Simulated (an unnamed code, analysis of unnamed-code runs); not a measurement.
## S vacancy in bulk 2H-MoS2: charge-transition level, PBE-D3(BJ): cost of one run

unnamed code; plane-wave PAW DFT, PBE-D3(BJ); relaxation of all atoms of a defect supercell. The cell holds 95 atoms.

Input file relax1/input.yaml:

```yaml
relax:
  f_tol: 0.02
  max_steps: 80
  random_displacement: { amplitude: 0.05, seed: 621 }
crystal:
  lattice:
    - [12.59669724, 0.0, 0.0]
    - [-6.29834862, 10.90905981, 0.0]
    - [0.0, 0.0, 12.09004524]
  atoms:
    - { symbol: Mo, position: [0.083333333, 0.166666667, 0.25] }
    - { symbol: Mo, position: [0.166666667, 0.083333333, 0.75] }
[... 24 atom lines left out ...]
    - { symbol: S, position: [0.333333333, 0.166666667, 0.620493402] }
[... 4 atom lines left out ...]
    - { symbol: Mo, position: [0.416666667, 0.333333333, 0.75] }
    - { symbol: S, position: [0.333333333, 0.416666667, 0.620493402] }
[... 2 atom lines left out ...]
    - { symbol: S, position: [0.416666667, 0.333333333, 0.379506598] }
[... 14 atom lines left out ...]
    - { symbol: S, position: [0.583333333, 0.166666667, 0.620493402] }
[... 4 atom lines left out ...]
    - { symbol: Mo, position: [0.666666667, 0.333333333, 0.75] }
[... 1 atom line left out ...]
    - { symbol: S, position: [0.583333333, 0.416666667, 0.879506598] }
[... 2 atom lines left out ...]
    - { symbol: Mo, position: [0.666666667, 0.583333333, 0.75] }
    - { symbol: S, position: [0.583333333, 0.666666667, 0.620493402] }
[... 2 atom lines left out ...]
    - { symbol: S, position: [0.666666667, 0.583333333, 0.379506598] }
[... 14 atom lines left out ...]
    - { symbol: S, position: [0.833333333, 0.416666667, 0.620493402] }
[... 5 atom lines left out ...]
    - { symbol: S, position: [0.833333333, 0.666666667, 0.620493402] }
[... 8 atom lines left out ...]
    - { symbol: S, position: [0.916666667, 0.833333333, 0.379506598] }
  host:
    repeats: [4, 4, 1]
    atoms:
      - { symbol: Mo, position: [0.333333333, 0.666666667, 0.25] }
      - { symbol: Mo, position: [0.666666667, 0.333333333, 0.75] }
      - { symbol: S, position: [0.333333333, 0.666666667, 0.620493402] }
      - { symbol: S, position: [0.666666667, 0.333333333, 0.120493402] }
      - { symbol: S, position: [0.333333333, 0.666666667, 0.879506598] }
      - { symbol: S, position: [0.666666667, 0.333333333, 0.379506598] }
total_charge: -1
basis:
  ecutwfc: 420
  xc_grid: 2
hamiltonian:
  xc: pbe
  dispersion: d3bj
kpoints:
  mp_grid: { grid: [1, 1, 1] }
magnetization:
  spin_polarized: true
  initial_magnetization: 1
  spin_locking: { lock_magnetization: hard }
scf:
  occupations: { method: fermi_dirac, width: 0.01 }
  max_iter: 120
output:
  forces: true
  charged_corrections:
    epsilon: [15.55, 15.55, 7.13]
    static_epsilon: [15.73, 15.73, 7.19]
    defect_position: [0.583333, 0.416667, 0.623]
  eigenvalues: true
checkpoint:
  write: "../relax1.run"
  compress: false
  write_wavefunctions: true
  write_every: 100000
```

Command:

```bash
> dft run input.yaml --threads 4 --pin off --max-ram 7536MiB --backend cpu --events-out ev --progress --plain --runs-dir out
```

For reference, a run of the same kind (95 atoms, 1 k-point, 508 bands and 32,453 plane waves; 40 SCF cycles) took 91 s and 2.6 GiB on the same hardware.

Q: Estimate wall time and peak memory on 4 threads of Intel Xeon Platinum 8488C (Sapphire Rapids), shared host.

A cutoff of 420 eV is a sphere of radius 10.5 Å⁻¹, so a cell of 1661 Å³ holds about V·G³/6π² = 32,469 plane waves. The run has 1 k-point, 509 bands, 32,453 plane waves and two spins. Taking the work of a cycle as k-points × spins × bands × plane waves, that is 2 times the reference, or 3.1 min at the reference's 40 cycles. The run needed 183 SCF cycles over 19 ionic steps, which makes it about 14 min. One copy of the wavefunctions takes 0.49 GiB at 16 bytes a coefficient, against 0.25 GiB in the reference; grids, projectors and work arrays come on top. Measured: about 14 min, with a peak of 4.3 GiB. The estimate holds within 25 %.

[Logs are printed without paths, hosts, clocks, repeated set-up lines and the standing remarks that a program may print on its own settings, such as how far it seeks lower states.]

[Hosts, paths, dates, database ids (printed as entryN), source tags and the programs' standing remarks are cut or masked in the printed files.]

[For some hosts the program warned that the k-mesh of the response run may be too coarse for force constants and the static dielectric constant; such warnings are not shown here.]
